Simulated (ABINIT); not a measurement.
# A GW chain in ABINIT: AlP (F-43m)

How does a plane-wave GW calculation on AlP (F-43m) run from the first input to the gap?

Main program and level: ABINIT 10.8.3; PBE and many-body steps on it, plane waves.

Report form: the programs' logs are mostly left out.

### 1. The starting structure

It takes space group F-43m (No. 216, cubic). Conventional cell: a = 5.473 Å, b = 5.473 Å, c = 5.473 Å, α = 90.00°, β = 90.00°, γ = 90.00°. Al has 4 P at 2.37 Å nearest. Nearest to P lie 4 Al at 2.37 Å. Farther neighbours are not listed.

The cell and positions are those that the Materials Project relaxed with its own functionals (PBE, PBE+U or r2SCAN), kept fixed.

### 2. Ground state

This step: ABINIT 10.8.3; DFT, PBE, plane waves, norm-conserving pseudopotentials.

The ground-state density comes first.

File run.abi:

```
acell 3*1.0 Angstrom
rprim 
  -0.000000000000 2.736483713000 2.736483713000
  2.736483713000 -0.000000000000 2.736483713000
  2.736483713000 2.736483713000 -0.000000000000
ntypat 2
znucl 13 15
natom 2
typat 1 2
xred 
  0.000000000000 0.000000000000 0.000000000000
  0.750000000000 0.750000000000 0.750000000000
pp_dirpath "pseudos"
pseudos "Al.upf, P.upf"
ecut 18
ngkpt 6 6 6
nshiftk 1
shiftk 0 0 0
kptopt 1
chksymbreak 0
nband 9
occopt 1
tolvrs 1e-10
nstep 60
prtwf 0
optforces 0
optstress 0
indata_prefix "in"
outdata_prefix "out"
tmpdata_prefix "tmp"
```

Run with:

```bash
$ OMP_NUM_THREADS=1 mpirun -n 4 abinit run.abi > log
```

Run time: 5.1 s. Hardware: 4 MPI ranks of Intel Xeon Platinum 8259CL at 2.50GHz (Skylake/Cascade Lake), shared host; peak memory 0.26 GiB; 19 s of CPU time.

Numbers from this step:

| Quantity | Value |
| --- | --- |
| total energy | -252.7480 eV |
| gap | 1.588 eV |
| k of the valence top | 0, 0, 0 |
| k of the conduction bottom | 0.5, 0.5, 0 |
| least direct gap | 3.223 eV |

The gap is indirect, with the least direct gap 1.64 eV higher.

### 3. Bands along the symmetry lines

The cheap functional maps the bands first; the places of the edges decide which points the dearer methods must see.

File run.abi:

```
acell 3*1.0 Angstrom
rprim 
  -0.000000000000 2.736483713000 2.736483713000
  2.736483713000 -0.000000000000 2.736483713000
  2.736483713000 2.736483713000 -0.000000000000
ntypat 2
znucl 13 15
natom 2
typat 1 2
xred 
  0.000000000000 0.000000000000 0.000000000000
  0.750000000000 0.750000000000 0.750000000000
pp_dirpath "pseudos"
pseudos "Al.upf, P.upf"
ecut 18
iscf -2
irdden 1
kptopt 0
nkpt 50
kpt 
  0.00000000 0.00000000 0.00000000
  -0.06250000 -0.06250000 0.00000000
  -0.12500000 -0.12500000 0.00000000
  -0.18750000 -0.18750000 0.00000000
  -0.25000000 -0.25000000 0.00000000
  -0.31250000 -0.31250000 0.00000000
  -0.37500000 -0.37500000 0.00000000
  -0.43750000 -0.43750000 0.00000000
  -0.50000000 -0.50000000 0.00000000
  -0.48437500 -0.48437500 0.03125000
  -0.46875000 -0.46875000 0.06250000
  -0.45312500 -0.45312500 0.09375000
  -0.43750000 -0.43750000 0.12500000
  -0.42187500 -0.42187500 0.15625000
  -0.40625000 -0.40625000 0.18750000
  -0.39062500 -0.39062500 0.21875000
  -0.37500000 -0.37500000 0.25000000
  -0.37500000 0.00000000 0.37500000
  -0.32812500 0.00000000 0.32812500
  -0.28125000 0.00000000 0.28125000
  -0.23437500 0.00000000 0.23437500
  -0.18750000 0.00000000 0.18750000
  -0.14062500 0.00000000 0.14062500
  -0.09375000 0.00000000 0.09375000
  -0.04687500 0.00000000 0.04687500
  0.00000000 0.00000000 0.00000000
  0.00000000 0.00000000 0.06250000
  0.00000000 0.00000000 0.12500000
  0.00000000 0.00000000 0.18750000
  0.00000000 0.00000000 0.25000000
  0.00000000 0.00000000 0.31250000
  0.00000000 0.00000000 0.37500000
  0.00000000 0.00000000 0.43750000
  0.00000000 0.00000000 0.50000000
  -0.06250000 -0.03125000 0.46875000
  -0.12500000 -0.06250000 0.43750000
  -0.18750000 -0.09375000 0.40625000
  -0.25000000 -0.12500000 0.37500000
  -0.31250000 -0.15625000 0.34375000
  -0.37500000 -0.18750000 0.31250000
  -0.43750000 -0.21875000 0.28125000
  -0.50000000 -0.25000000 0.25000000
  -0.50000000 -0.28125000 0.21875000
  -0.50000000 -0.31250000 0.18750000
  -0.50000000 -0.34375000 0.15625000
  -0.50000000 -0.37500000 0.12500000
  -0.50000000 -0.40625000 0.09375000
  -0.50000000 -0.43750000 0.06250000
  -0.50000000 -0.46875000 0.03125000
  -0.50000000 -0.50000000 0.00000000
istwfk *1
nband 11
nbdbuf 2
tolwfr 1e-08
nstep 40
prtwf 0
prtvol 0
indata_prefix "in"
outdata_prefix "out"
tmpdata_prefix "tmp"
```

Elapsed: 8.5 s, on 4 MPI ranks; peak memory 0.26 GiB; 33 s of CPU time.

This step gave:

- gap: 1.588 eV
- k of the valence top: 0, 0, 0
- k of the conduction bottom: -0.5, -0.5, 0
- least direct gap: 3.223 eV

The gap is 1.588 eV, as in the run before at this level.

Electronic bands along the path, in eV, zero at the top of the highest filled band; v1 is the highest filled band, c1 the lowest empty one:

```tsv
point	v4	v3	v2	v1	c1	c2	c3	c4
Γ	-11.47	0.00	0.00	0.00	3.22	4.55	4.55	4.55
halfway	-10.59	-2.89	-1.28	-1.28	2.86	4.07	7.05	7.05
X	-9.15	-5.28	-2.09	-2.09	1.59	2.47	10.99	10.99
halfway	-9.14	-5.20	-2.66	-2.00	1.96	3.20	9.91	10.24
U	-9.18	-5.00	-3.39	-1.72	2.44	5.10	8.42	8.69
jump to K	-9.18	-5.00	-3.39	-1.72	2.44	5.10	8.42	8.69
halfway	-10.51	-3.42	-1.93	-0.42	4.26	5.24	5.48	6.16
Γ	-11.47	0.00	0.00	0.00	3.22	4.55	4.55	4.55
halfway	-10.82	-3.16	-0.44	-0.44	3.29	5.13	5.13	6.88
L	-9.81	-5.50	-0.76	-0.76	2.78	4.81	4.81	8.25
halfway	-9.50	-5.14	-2.58	-1.47	3.94	4.52	6.86	7.67
W	-9.10	-4.90	-3.15	-2.79	4.32	5.90	6.14	6.35
halfway	-9.13	-5.12	-2.63	-2.49	2.66	3.58	8.61	8.98
X	-9.15	-5.28	-2.09	-2.09	1.59	2.47	10.99	10.99
```

### 4. Empty states on the mesh, 4×4×4 mesh, 315 bands

The sums over transitions need many empty states on a uniform mesh; this step solves for them.

File run.abi:

```
acell 3*1.0 Angstrom
rprim 
  -0.000000000000 2.736483713000 2.736483713000
  2.736483713000 -0.000000000000 2.736483713000
  2.736483713000 2.736483713000 -0.000000000000
ntypat 2
znucl 13 15
natom 2
typat 1 2
xred 
  0.000000000000 0.000000000000 0.000000000000
  0.750000000000 0.750000000000 0.750000000000
pp_dirpath "pseudos"
pseudos "Al.upf, P.upf"
ecut 18
ngkpt 4 4 4
nshiftk 1
shiftk 0 0 0
kptopt 1
chksymbreak 0
irdden 1
istwfk *1
nband 315
prtvol 0
optdriver 6
gwr_task "HDIAGO"
paral_kgb 0
occopt 1
indata_prefix "in"
outdata_prefix "out"
tmpdata_prefix "tmp"
```

Run time: 9.1 s. Hardware: 4 MPI ranks; peak memory 0.4 GiB; 35 s of CPU time.

Numbers from this step:

```yaml
gap: 1.587 eV
k_of_the_valence_top: 0, 0, 0
k_of_the_conduction_bottom: 0.5, 0.5, 0
least_direct_gap: 3.223 eV
k_points_computed: 8
lowest_point_of_the_top_converged_band_above_the_valence_top: 203.1023 eV
```

On this mesh the gap is 1.587 eV.

### 5. Screening, 4×4×4 mesh, 307 bands, screening to 261.2 eV

The RPA dielectric matrix is built and inverted for each q.

This step: RPA screening on PBE, plane waves, norm-conserving pseudopotentials.

Changes to run.abi since step 4:

```diff
@@ -20,10 +20,11 @@
 chksymbreak 0
-irdden 1
 istwfk *1
-nband 315
-prtvol 0
-optdriver 6
-gwr_task "HDIAGO"
-paral_kgb 0
 occopt 1
+irdwfk 1
+optdriver 3
+nband 307
+ecuteps 9.6
+inclvkb 2
+awtr 1
+symchi 1
 indata_prefix "in"
```

Wall time 84 s (4 MPI ranks); peak memory 1 GiB.

Numbers from this step:

- ε∞ with local fields, on this mesh, along the program's q direction: 10.73
- the same without local fields: 12.22
- plasma frequency: 16.41 eV
- plane waves in the screening matrix: 411

Local fields lower ε∞ by 12 %. On a Γ-centred mesh this coarse the value itself is usually too large, while a short band sum pulls it down.

### 6. Self-energy, 4×4×4 mesh, 307 bands, screening to 261.2 eV

The self-energy is evaluated for the states that the input lists, and the levels follow from it, in one-shot runs by the linearised quasiparticle equation.

This step: G0W0 on PBE, plane waves, norm-conserving pseudopotentials.

Changes to run.abi since step 5:

```diff
@@ -23,8 +23,17 @@
 irdwfk 1
-optdriver 3
+optdriver 4
 nband 307
+gwcalctyp 0
+ecutsigx 18
+symsigma 1
+nkptgw 2
+kptgw 
+  0.0000000000 0.0000000000 0.0000000000
+  0.5000000000 0.5000000000 0.0000000000
+bdgw 
+  2 8
+  3 6
 ecuteps 9.6
-inclvkb 2
-awtr 1
-symchi 1
+irdscr 1
+ppmodel 1
 indata_prefix "in"
```

The job ended after 1.8 min (4 MPI ranks; peak memory 1.3 GiB; 7.3 min of CPU time).

This step gave:

| Item | Value |
| --- | --- |
| G0W0 gap on the points computed | 2.407 eV |
| starting gap on the mesh | 1.587 eV |
| k of the valence top | 0, 0, 0 |
| k of the conduction bottom | 0.5, 0.5, 0 |
| Z at the valence top | 0.765 |
| Z at the conduction bottom | 0.794 |
| least direct G0W0 gap on the computed points | 4.130 eV |

The gap on the mesh goes from 1.59 eV to 2.41 eV, a correction of +0.82 eV.

Limits: finite bands, cutoff and mesh; coarse k mesh. v1 is the top filled band, c1 the lowest empty one. Levels before and after the correction, in eV, zero at the valence-band top of each column:

```tsv
	conduction bottom	valence top
Kohn-Sham	1.59	0.00
G0W0	2.41	0.00
```

```tsv
	level	energy (eV)
Kohn-Sham	Γ v3-v1	0.000
Kohn-Sham	Γ c1	3.223
Kohn-Sham	Γ c2-c4	4.548
Kohn-Sham	(0.5 0.5 0) v2-v1	-2.091
Kohn-Sham	(0.5 0.5 0) c1	1.587
Kohn-Sham	(0.5 0.5 0) c2	2.472
G0W0	Γ v3-v1	0.000
G0W0	Γ c1	4.130
G0W0	Γ c2-c4	5.531
G0W0	(0.5 0.5 0) v2-v1	-2.175
G0W0	(0.5 0.5 0) c1	2.407
G0W0	(0.5 0.5 0) c2	3.410
```

### 7. Where the time went

Times are wall times on 4 MPI ranks of Intel Xeon Platinum 8259CL at 2.50GHz (Skylake/Cascade Lake), shared host, good to a factor of about two.

```tsv
step	time	share	memory (GiB)
ground state	5.1 s	2 %	0.26
bands along the symmetry lines	8.5 s	4 %	0.26
empty states on the mesh	9.1 s	4 %	0.4
screening	84 s	39 %	1.0
self-energy	1.8 min	51 %	1.3
```

### 8. Results

| Quantity | Value |
| --- | --- |
| PBE gap | 1.59 eV, indirect |
| G0W0 gap on the mesh | 2.41 eV |
| GW settings | 4×4×4 mesh, 307 bands, screening to 261.2 eV, Godby-Needs plasmon pole |
| known limits | not at the basis limit; coarse k mesh |

G0W0 moves the gap on the mesh from 1.59 eV to 2.41 eV (+0.82 eV), with Z of 0.77 and 0.79 at the edges. Local fields lower the RPA ε∞ on this mesh from 12.22 to 10.73; a Γ-centred mesh this coarse tends to raise both, most where the direct gap is narrow, while a short band sum lowers them. Only 2 of the mesh's irreducible points were corrected, so a valley elsewhere could overtake. Bands and cutoff are finite, so the gap is not at the basis limit. The miss can reach some tenths of an eV and take either sign; the mesh is an error of its own. In the G0W0 run levels were corrected at 2 k points alone, so a gap called «on the mesh» is the least over those, and an edge elsewhere would be missed. The 4×4×4 mesh is coarse for this cell, which bears on the long-range parts of exchange and screening.

[Paths, hosts, dates, memory and timing lines, banners, echoed tables and standing remarks are left out of the program output.]

[Logs are printed without paths, hosts, clocks, repeated set-up lines and the standing remarks that a program may print on its own settings, such as how far it seeks lower states.]

[Runs of the session that timed out or met a known fault of the program may be left out.]

[Hosts, paths, dates, database ids (printed as entryN), source tags and the programs' standing remarks are cut or masked in the printed files.]

[G0W0 gaps are taken among the corrected bands and points alone; a level outside them can change the order at an edge.]

[Where the unnamed code stands beside ABINIT at settings called matched, ABINIT's density can come from a denser mesh and the files from another edition; pairs whose starting gaps differed by over 0.03 eV were left out, so agreement reads better than it is.]
